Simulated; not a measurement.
# Kohn anomalies in ZnAu (Pm-3m)

Does ZnAu (Pm-3m) have a Kohn anomaly or a soft branch that a wide smearing hides?

Calculated with an electronic-structure code; DFT PBE, scalar-relativistic, plane waves, PAW.

## Step 1: Starting point

Symmetry: Pm-3m, No. 221, cubic system. Conventional cell: a = 3.147 Å, b = 3.147 Å, c = 3.147 Å, α = 90.00°, β = 90.00°, γ = 90.00°. Zn has 8 Au at 2.73 Å nearest. Nearest to Au lie 8 Zn at 2.73 Å. Farther neighbours are not listed.

## Step 2: Relaxation

Lattice constant and positions set the bands and the force constants, so the cell is relaxed first.

Contents of input.yaml:

```yaml
crystal:
  lattice:
    - [3.147, 0.0, 0.0]
    - [0.0, 3.147, 0.0]
    - [0.0, 0.0, 3.147]
  atoms:
    - { symbol: Zn, position: [0.5, 0.5, 0.5] }
    - { symbol: Au, position: [0.0, 0.0, 0.0] }
kpoints:
  mp_grid: { grid: [10, 10, 10] }
hamiltonian:
  xc: pbe
scf:
  occupations: { method: gaussian, width: 0.1 }
output:
  forces: true
  stress: true
  eigenvalues: true
relax:
  adjacent_minimum: "off"
  f_tol: 0.005
  max_steps: 80
  cell: { stress_tol: 0.05 }
```

Started as:

```console
$ dft run input.yaml --threads 4 --pin off --max-ram 8192MiB --backend cpu --events-out ev --progress --plain --runs-dir out
```

Numbers of over 12 decimals in the logs are rounded to 6 here.

What it wrote:

```text
[the first part of the log is left out]
  E_hartree    = 1401.935624
  E_xc         = -365.567717
  E_vxc        = -327.736308  (∫ρ·V_xc dr)
  E_paw        = -11533.795228  (= ΣΔE_a)
  E_vpaw       = -757.529774  (= ΣTr[D̂ρ^β])
  E_aug_tail   = 0.001005  (compensation charges beyond the density's cutoff)
  E_ewald      = -4065.515708
  E_smearing   = -0.002686  (= −TS)
  E_closure    = 0.000000  (closes the sum)
  Σ components = -16468.785003   (vs F -16468.785003, Δ=0.00e0)
--- Forces (eV/Å), atoms counted from 1 ---
  atom   1  Zn    -0.00000000     0.00000000    -0.00000000
  atom   2  Au     0.00000000    -0.00000000     0.00000000
  max |Σ_I F_I| component: 1.53e-29 eV/Å
--- Stress (GPa, compression-positive) ---
        0.000320      -0.000000       0.000000
        0.000000       0.000320      -0.000000
        0.000000      -0.000000       0.000320
  P = ⅓ Tr σ = 0.0003 GPa (0.003 kbar)
--- Band table (eV; the first three rows and the last of 56) ---
  k-point 0: bands = ["-89.7901", "-41.2081", "-41.2081", "-41.2081", "5.9839", "8.3225", "8.3225", "8.9352", "8.9352", "8.9352", "10.9809", "10.9809", "12.5976", "12.5976", "12.5976", "21.2078", "21.2078", "21.2078", "24.6894", "28.1054"]
  k-point 1: bands = ["-89.7900", "-41.2114", "-41.2079", "-41.2079", "6.1564", "8.3566", "8.3695", "8.9329", "8.9329", "8.9482", "10.9569", "11.0287", "12.4752", "12.4752", "12.5848", "19.9159", "21.5253", "21.5253", "25.4437", "27.9481"]
  k-point 2: bands = ["-89.7898", "-41.2201", "-41.2072", "-41.2072", "6.6589", "8.4497", "8.4914", "8.9280", "8.9280", "8.9827", "10.8902", "11.1512", "12.1768", "12.1768", "12.5508", "17.7880", "22.4087", "22.4087", "26.0638", "27.5480"]
  k-point 55: bands = ["-89.7877", "-41.2368", "-41.2368", "-41.2368", "8.6811", "8.6811", "8.6811", "9.2414", "9.2414", "10.0774", "10.0774", "10.0774", "13.2029", "13.2029", "17.5696", "19.6385", "19.9899", "19.9899", "19.9899", "21.9918"]
--- Relaxed structure (4 steps of the walk, 4 accepted, 1 SCFs on fresh bases) ---
  F+E_penalty+E_count = -16468.78500316 eV   max|allowed force component| = 9.203e-30 eV/Å   (the final SCF, on the basis selected at the relaxed cell)
  cell:  # Å, volume = 32.3119 Å³
    - [3.185084, 0, 0]
    - [0, 3.185084, 0.0]
    - [0, 0, 3.185084]
  atoms:
    - { symbol: Zn, position: [0.500000, 0.500000, 0.500000] }
    - { symbol: Au, position: [0, 0, 0] }
```

The job ended after 3.5 s (4 threads of Arm Neoverse V1, shared host; peak memory 0.35 GiB; 12 s of CPU time).

Relaxation path:

```tsv
step	energy less that of the first step (eV)	largest force component (eV/Å)	pressure (GPa)	volume (Å³)
1	0.0000	0.0000	4.71	31.17
2	-0.0115	0.0000	-1.99	32.89
3	-0.0155	0.0000	-0.17	32.36
4	-0.0155	0.0000	0.01	32.31
5	-0.0162	0.0000	0.00	32.31
```

The log counts 1 steps on a newly chosen plane-wave basis, not all of them marked here; energy and pressure can jump at such steps.

```tsv
conventional cell, symmetrised	before	after	change
a (Å)	3.147	3.185	+1.2 %
b (Å)	3.147	3.185	+1.2 %
c (Å)	3.147	3.185	+1.2 %
volume (Å³/atom)	15.58	16.16	+3.7 %
```

Final coordinates:

```
Zn Au
1.0
     3.18508    0.00000    0.00000
     0.00000    3.18508    0.00000
     0.00000    0.00000    3.18508
Zn Au
1 1
Direct
  0.50000 0.50000 0.50000
  0.00000 0.00000 0.00000
```

Numbers from this step:

```
pressure          : 3.20e-4 GPa
volume per atom   : 16.16 Å³
metallic on mesh  : yes
gap on the k-mesh : 0 eV
```

The largest force is now zero by symmetry and the largest stress component 3.2e-4 GPa, small enough for phonons.

## Step 3: Wavevectors along a line: Fermi–Dirac smearing of 0.1 eV

Each wavevector is solved by itself, so no interpolation smooths a dip of the branch.

Contents of input.yaml:

```yaml
crystal:
  lattice:
    - [3.1850844848, 0.0, 0.0]
    - [0.0, 3.1850844848, 0.0]
    - [0.0, 0.0, 3.1850844848]
  atoms:
    - { symbol: Zn, position: [0.5, 0.5, 0.5] }
    - { symbol: Au, position: [0.0, 0.0, 0.0] }
kpoints:
  mp_grid: { grid: [16, 16, 16] }
hamiltonian:
  xc: pbe
scf:
  occupations: { method: fermi_dirac, width: 0.1 }
output:
  eigenvalues: true
phonons:
  method: dfpt
  qpoints:
    - [0, 0, 0]
    - [0.0, 0.0625, 0.0]
    - [0.0, 0.1875, 0.0]
    - [0.0, 0.3125, 0.0]
    - [0.0, 0.4375, 0.0]
```

What it wrote:

```text
[...]
Crystal: 2 atoms, lattice volume = 32.312 Å³
Basis set: ecut = 420 eV, 619 PW (Γ), exchange–correlation on 48×48×48 points (8 copies of the dense FFT grid, shifted against one another)
Bands: 20, of which v1, the nominal top of the filled ones, is band 16 counted from 1 (15 counted from 0)
Symmetry: 48 space group operations
k-points: 165 of 4096
[...]
SCF iter   1: F=—  HF=-16468.791379 eV  |F-HF|=—  |Δ(HF+E_count)|=         —  Δρ=1.67e-3  dr2=8.07e-4  ethr=1.77e-3  ⟨swp⟩=5.1  Hψ=13809  notcnv=0
[...]
SCF iter   8: F=-16468.792382 eV  HF=-16468.792382 eV  |F-HF|=3.64e-12  |Δ(HF+E_count)|=  3.64e-12  Δρ=1.27e-7  dr2=7.51e-12  ethr=1.00e-12  ⟨swp⟩=5.3  Hψ=14165  notcnv=0
SCF 1 converged in 8 iterations: F = -16468.792382 eV  dr2 = 7.51e-12
[...]
NSCF: frozen V_eff on 165 k-points
[...]
DFPT response loops at q = (0, 0, 0) (fractional): preconditioner auto → Kerker (q_TF=auto, 2.710 Å⁻¹) (partly filled bands, converged f_vac=0.000); β = 1.00, the filter's whole step (`scf.mixing.beta` (0.50) is not read by the response loops under this deck's `scf.mixing.preconditioner`; to damp them name `kerker` or `kerker_dos`, under which they read `scf.mixing.beta`, and type it under 1.00, their step now; both keys bind the ground state too); Broyden in place of MSR1
[...]
SCF converged after 8 iterations
Free energy (F): -16468.792382 eV
[...]
Internal energy: -16468.776713 eV  (E = F + TS)
E sigma→0 (E₀):  -16468.784548 eV
Entropy (-TS):   -0.015669 eV (-7.834 meV/atom)
Fermi energy:    16.266928 eV
[...]
--- Band table (eV; the first three rows and the last of 165) ---
  k-point 0: bands = [... 12 lower, 12.6025, 12.6025, 12.6025, 21.2083, 21.2083, 21.2083, 24.6907, 28.1066]
  k-point 1: bands = [... 12 lower, 12.5531, 12.5531, 12.5975, 20.6166, 21.3340, 21.3340, 25.0815, 28.0436]
  k-point 2: bands = [... 12 lower, 12.4168, 12.4168, 12.5829, 19.3977, 21.6989, 21.6989, 25.6511, 27.8660]
  k-point 164: bands = [... 12 lower, 13.2080, 13.2080, 17.5704, 19.6401, 19.9903, 19.9903, 19.9903, 21.9941]
--- Phonons (Γ-DFPT): 2 representative perturbations + reference (Σ response iterations 7) ---
  ASR residual: 9.775e-5 → 0.000e0 eV/Å²; symmetrization residual: 1.891e-6 eV/Å²
  ASR residual per site (eV/Å²): 4.37e-5 9.77e-5
  Γ frequencies (cm⁻¹): 0.00 0.00 0.00 128.67 128.67 128.67
  non-analytic LO–TO correction: not included (Born effective charges unavailable; polar crystals: no LO–TO splitting at Γ)
--- Phonons (arbitrary-q DFPT): 5 explicit q-points ---
  q = [0, 0, 0] (of the zone-centre solve; hermiticity 1.27e-6, symmetrization 4.48e-12): -0.00 -0.00 0.00 128.67 128.67 128.67
  q = [0, 0.0625, 0] (4 solved perturbations in 4032 linear systems a pass and spin channel, the states on 1296 of 4096 k-point pairs; hermiticity 5.64e-7, symmetrization 8.82e-11): 11.96 11.96 19.72 128.48 128.48 130.02
[...]
sum rule: each row above includes the acoustic sum rule's correction from the zone centre's row sums; it moved no ω² by more than (0.43 cm⁻¹)²
```

It took 4.5 min on 4 threads; peak memory 2.1 GiB.

Each wavevector solved by linear response. The frequency by |q| along the line:

```tsv
|q| along the line (Å⁻¹)	mode 1 = mode 2 (cm⁻¹)	mode 3 (cm⁻¹)	mode 4 = mode 5 (cm⁻¹)	mode 6 (cm⁻¹)
0.000	0	0	129	129
0.123	12.0	19.7	128	130
0.370	31.5	54.3	125	138
0.617	43.0	77.8	120	147
0.863	48.8	90.2	115	153
```

## Step 4: Wavevectors along a line: Fermi–Dirac smearing of 0.25 eV

The smearing blurs the Fermi surface that screens the phonons; a Fermi–Dirac width is an electronic temperature.

input.yaml: that of step 3 with these lines changed.

```diff
@@ -13,3 +13,3 @@
 scf:
-  occupations: { method: fermi_dirac, width: 0.1 }
+  occupations: { method: fermi_dirac, width: 0.25 }
 output:
```

Wider smearing eases the sum over k-points of a metal but moves the result away from its zero-temperature value.

What it wrote:

```text
band count auto-derived: 21 (N_el = 31.0; filled up to band 16; 20 by the electrons, moments and atoms)
[...]
Crystal: 2 atoms, lattice volume = 32.312 Å³
Basis set: ecut = 420 eV, 619 PW (Γ), exchange–correlation on 48×48×48 points (8 copies of the dense FFT grid, shifted against one another)
Bands: 21, of which v1, the nominal top of the filled ones, is band 16 counted from 1 (15 counted from 0)
Symmetry: 48 space group operations
k-points: 165 of 4096
[...]
SCF iter   1: F=—  HF=-16468.833465 eV  |F-HF|=—  |Δ(HF+E_count)|=         —  Δρ=1.55e-3  dr2=6.23e-4  ethr=1.77e-3  ⟨swp⟩=4.9  Hψ=13990  notcnv=0
[...]
SCF iter   8: F=-16468.834475 eV  HF=-16468.834475 eV  |F-HF|=1.09e-11  |Δ(HF+E_count)|=  3.64e-12  Δρ=7.28e-8  dr2=1.61e-12  ethr=1.00e-12  ⟨swp⟩=5.4  Hψ=14682  notcnv=0
SCF 1 converged in 8 iterations: F = -16468.834475 eV  dr2 = 1.61e-12
[...]
WARN: eigensolver did not converge (k=4): 1 band(s) unlocked after 20 sweeps at ethr=1.18e-12 eV (storage-precision floor; scheduled 1.00e-12 eV) (lowest unlocked band 20, counted from 0; max residual 3.79e-6 eV among the unlocked bands, 3.79e-6 eV over every band; other slots of this pass that fall short are told together in one closing line; warning suppressed until the next SCF loop or pass starts)
WARN: eigensolver did not converge in 4 slots of this pass, the one above among them; of largest residual over every band (k=5): 1 band(s) unlocked (lowest unlocked band 20, counted from 0; max residual 6.24e-6 eV among the unlocked bands, 6.24e-6 eV over every band); of lowest unlocked band (k=4): band 20
[...]
SCF converged after 8 iterations
Free energy (F): -16468.834475 eV
[...]
Internal energy: -16468.732575 eV  (E = F + TS)
E sigma→0 (E₀):  -16468.783525 eV
Entropy (-TS):   -0.101900 eV (-50.950 meV/atom)
Fermi energy:    16.293698 eV
[...]
--- Band table (eV; the first three rows and the last of 165) ---
  k-point 0: bands = [... 12 lower, 12.5995, 12.5995, 12.5995, 21.2087, 21.2087, 21.2087, 24.6908, 28.1067, ... 1 higher]
  k-point 1: bands = [... 12 lower, 12.5501, 12.5501, 12.5944, 20.6168, 21.3344, 21.3344, 25.0816, 28.0437, ... 1 higher]
  k-point 2: bands = [... 12 lower, 12.4138, 12.4138, 12.5798, 19.3978, 21.6992, 21.6992, 25.6511, 27.8663, ... 1 higher]
  k-point 164: bands = [... 12 lower, 13.2042, 13.2042, 17.5721, 19.6382, 19.9898, 19.9898, 19.9898, 21.9939, ... 1 higher]
[...]
ASR residual: 4.106e-4 → 0.000e0 eV/Å²; symmetrization residual: 2.661e-6 eV/Å²
  ASR residual per site (eV/Å²): 3.59e-5 4.11e-4
  Γ frequencies (cm⁻¹): 0.00 0.00 0.00 128.80 128.80 128.80
[...]
--- Phonons (arbitrary-q DFPT): 5 explicit q-points ---
[...]
```

It took 4.7 min on 4 threads; peak memory 2.2 GiB.

Each wavevector solved by linear response. The frequency by |q| along the line:

```tsv
|q| along the line (Å⁻¹)	mode 1 = mode 2 (cm⁻¹)	mode 3 (cm⁻¹)	mode 4 = mode 5 (cm⁻¹)	mode 6 (cm⁻¹)
0.000	0	0	129	129
0.123	11.8	19.5	128	130
0.370	31.1	54.3	125	138
0.617	42.7	77.9	120	147
0.863	48.8	90.1	115	153
```

Against step 3 (now smearing width 0.25 eV), the free energy moves by -21.0 meV an atom.

## Step 5: Wavevectors along a line: Fermi–Dirac smearing of 0.04 eV

The smearing blurs the Fermi surface that screens the phonons; a Fermi–Dirac width is an electronic temperature.

input.yaml: that of step 4 with these lines changed.

```diff
@@ -13,3 +13,3 @@
 scf:
-  occupations: { method: fermi_dirac, width: 0.25 }
+  occupations: { method: fermi_dirac, width: 0.04 }
 output:
```

Narrower smearing comes nearer the zero-temperature value but asks more of the mesh.

What it wrote:

```text
[...]
Crystal: 2 atoms, lattice volume = 32.312 Å³
Basis set: ecut = 420 eV, 619 PW (Γ), exchange–correlation on 48×48×48 points (8 copies of the dense FFT grid, shifted against one another)
Bands: 20, of which v1, the nominal top of the filled ones, is band 16 counted from 1 (15 counted from 0)
Symmetry: 48 space group operations
k-points: 165 of 4096
[...]
SCF iter   1: F=—  HF=-16468.784806 eV  |F-HF|=—  |Δ(HF+E_count)|=         —  Δρ=1.65e-3  dr2=8.22e-4  ethr=1.77e-3  ⟨swp⟩=5.6  Hψ=14026  notcnv=0
[...]
SCF iter   8: F=-16468.785804 eV  HF=-16468.785804 eV  |F-HF|=7.28e-12  |Δ(HF+E_count)|=    0.00e0  Δρ=5.02e-8  dr2=5.25e-13  ethr=1.00e-12  ⟨swp⟩=6.0  Hψ=14705  notcnv=0
SCF 1 converged in 8 iterations: F = -16468.785804 eV  dr2 = 5.25e-13
[...]
SCF converged after 8 iterations
Free energy (F): -16468.785804 eV
[...]
Internal energy: -16468.783237 eV  (E = F + TS)
E sigma→0 (E₀):  -16468.784520 eV
Entropy (-TS):   -0.002567 eV (-1.284 meV/atom)
Fermi energy:    16.273352 eV
[...]
--- Band table (eV; the first three rows and the last of 165) ---
  k-point 0: bands = [... 12 lower, 12.6030, 12.6030, 12.6030, 21.2083, 21.2083, 21.2083, 24.6906, 28.1066]
  k-point 1: bands = [... 12 lower, 12.5535, 12.5535, 12.5979, 20.6165, 21.3340, 21.3340, 25.0814, 28.0435]
  k-point 2: bands = [... 12 lower, 12.4172, 12.4172, 12.5834, 19.3977, 21.6989, 21.6989, 25.6510, 27.8659]
  k-point 164: bands = [... 12 lower, 13.2084, 13.2084, 17.5701, 19.6404, 19.9904, 19.9904, 19.9904, 21.9941]
[...]
ASR residual: 5.283e-5 → 0.000e0 eV/Å²; symmetrization residual: 1.570e-6 eV/Å²
  ASR residual per site (eV/Å²): 1.04e-5 5.28e-5
  Γ frequencies (cm⁻¹): 0.00 0.00 0.00 128.45 128.45 128.45
[...]
--- Phonons (arbitrary-q DFPT): 5 explicit q-points ---
[...]
```

The job ended after 4.5 min (4 threads; peak memory 2.1 GiB).

Each wavevector solved by linear response. The frequency by |q| along the line:

```tsv
|q| along the line (Å⁻¹)	mode 1 = mode 2 (cm⁻¹)	mode 3 (cm⁻¹)	mode 4 = mode 5 (cm⁻¹)	mode 6 (cm⁻¹)
0.000	0	0	128	128
0.123	12.0	19.8	129	130
0.370	31.6	54.1	125	137
0.617	42.8	77.7	120	147
0.863	48.8	90.2	115	154
```

Against step 3 (now smearing width 0.04 eV), the free energy moves by +3.3 meV an atom.

## Step 6: Phonons along a line: Methfessel–Paxton smearing of 0.2 eV

Each wavevector is solved by itself, so no interpolation smooths a dip of the branch.

input.yaml: that of step 5 with these lines changed.

```diff
@@ -13,3 +13,3 @@
 scf:
-  occupations: { method: fermi_dirac, width: 0.04 }
+  occupations: { method: methfessel_paxton, width: 0.2 }
 output:
```

What it wrote:

```text
[...]
Crystal: 2 atoms, lattice volume = 32.312 Å³
Basis set: ecut = 420 eV, 619 PW (Γ), exchange–correlation on 48×48×48 points (8 copies of the dense FFT grid, shifted against one another)
Bands: 20, of which v1, the nominal top of the filled ones, is band 16 counted from 1 (15 counted from 0)
Symmetry: 48 space group operations
k-points: 165 of 4096
[...]
SCF iter   1: F=—  HF=-16468.783596 eV  |F-HF|=—  |Δ(HF+E_count)|=         —  Δρ=1.66e-3  dr2=8.23e-4  ethr=1.77e-3  ⟨swp⟩=4.9  Hψ=13405  notcnv=0
[...]
SCF iter   8: F=-16468.784594 eV  HF=-16468.784594 eV  |F-HF|=3.64e-12  |Δ(HF+E_count)|=  1.46e-11  S|Δr|=    0.00e0  Δρ=7.89e-8  dr2=2.58e-12  ethr=1.00e-12  ⟨swp⟩=5.9  Hψ=14839  notcnv=0
SCF 1 converged in 8 iterations: F = -16468.784594 eV  dr2 = 2.58e-12
[...]
SCF converged after 8 iterations
Stability not checked: this state was not tested for a lower state beside it, because cold or Methfessel-Paxton smearing, or corrected tetrahedra, fill the levels in a way that the test cannot read (fill_not_monotonic; see scf.lower_state_search)
Free energy (F): -16468.784594 eV
[...]
Internal energy: -16468.784668 eV  (E = F + TS)
E sigma→0 (E₀):  -16468.784612 eV
Entropy (-TS):   0.000074 eV (0.037 meV/atom)
Fermi energy:    16.258835 eV
[...]
--- Band table (eV; the first three rows and the last of 165) ---
  k-point 0: bands = [... 12 lower, 12.6029, 12.6029, 12.6029, 21.2083, 21.2083, 21.2083, 24.6906, 28.1065]
  k-point 1: bands = [... 12 lower, 12.5535, 12.5535, 12.5978, 20.6165, 21.3339, 21.3339, 25.0814, 28.0435]
  k-point 2: bands = [... 12 lower, 12.4171, 12.4171, 12.5833, 19.3976, 21.6989, 21.6989, 25.6510, 27.8659]
  k-point 164: bands = [... 12 lower, 13.2085, 13.2085, 17.5700, 19.6404, 19.9904, 19.9904, 19.9904, 21.9940]
[...]
ASR residual: 2.289e-5 → 0.000e0 eV/Å²; symmetrization residual: 1.916e-6 eV/Å²
  ASR residual per site (eV/Å²): 2.29e-5 9.96e-7
  Γ frequencies (cm⁻¹): 0.00 0.00 0.00 128.46 128.46 128.46
[...]
--- Phonons (arbitrary-q DFPT): 5 explicit q-points ---
[...]
```

It took 4.7 min on 4 threads; peak memory 2.1 GiB; 18 min of CPU time.

Each wavevector solved by linear response. The frequency by |q| along the line:

```tsv
|q| along the line (Å⁻¹)	mode 1 = mode 2 (cm⁻¹)	mode 3 (cm⁻¹)	mode 4 = mode 5 (cm⁻¹)	mode 6 (cm⁻¹)
0.000	0	0	128	128
0.123	12.1	19.8	129	130
0.370	31.5	54.1	125	137
0.617	43.0	77.7	120	147
0.863	49.1	90.3	115	154
```

Against step 3 (now occupations Methfessel-Paxton and smearing width 0.2 eV), the free energy moves by +3.9 meV an atom.

## Step 7: Smearing and the soft branch

Lowest frequency against |q| along the line:

```tsv
|q| along the line (Å⁻¹)	fermi dirac 0.1 eV, k 16x16x16 (cm⁻¹)	fermi dirac 0.25 eV, k 16x16x16 (cm⁻¹)	fermi dirac 0.04 eV, k 16x16x16 (cm⁻¹)	methfessel paxton 0.2 eV, k 16x16x16 (cm⁻¹)
0.000	0	0	0	0
0.123	12.0	11.8	12.0	12.1
0.370	31.5	31.1	31.6	31.5
0.617	43.0	42.7	42.8	43.0
0.863	48.8	48.8	48.8	49.1
```

## Step 8: What came out

| Quantity | Value |
| --- | --- |
| phonon run of the rows without a label of their own | PBE, k 16×16×16 |
| lowest branch at the last solved point, Fermi–Dirac 0.1 eV | 48.8 cm⁻¹ at \|q\| = 0.863 Å⁻¹ |
| lowest branch at the last solved point, Fermi–Dirac 0.25 eV | 48.8 cm⁻¹ at \|q\| = 0.863 Å⁻¹ |
| lowest branch at the last solved point, Fermi–Dirac 0.04 eV | 48.8 cm⁻¹ at \|q\| = 0.863 Å⁻¹ |
| lowest branch at the last solved point, Methfessel–Paxton 0.2 eV | 49.1 cm⁻¹ at \|q\| = 0.863 Å⁻¹ |

In words: No branch softens by more than 4 % of the top frequency as the smearing narrows, so no anomaly that hangs on the smearing shows at these points. The line holds 5 wavevectors, so a narrow dip between them would be missed. Between Fermi–Dirac 0.25 eV and Fermi–Dirac 0.04 eV the largest change, with modes counted by rank of frequency, is in mode 6 at |q| = 0.863 Å⁻¹, from 153 to 154 cm⁻¹; the branches hardly feel the smearing. Where branches cross, a count by rank can hide a softening. At the narrowest width the k mesh may not resolve the Fermi surface, so part of the change can be mesh noise. Spin–orbit coupling, left out here, matters for Au.

[Logs are printed without paths, hosts, clocks, repeated set-up lines and the standing remarks that a program may print on its own settings, such as how far it seeks lower states.]

[Hosts, paths, dates, database ids (printed as entryN), source tags and the programs' standing remarks are cut or masked in the printed files.]
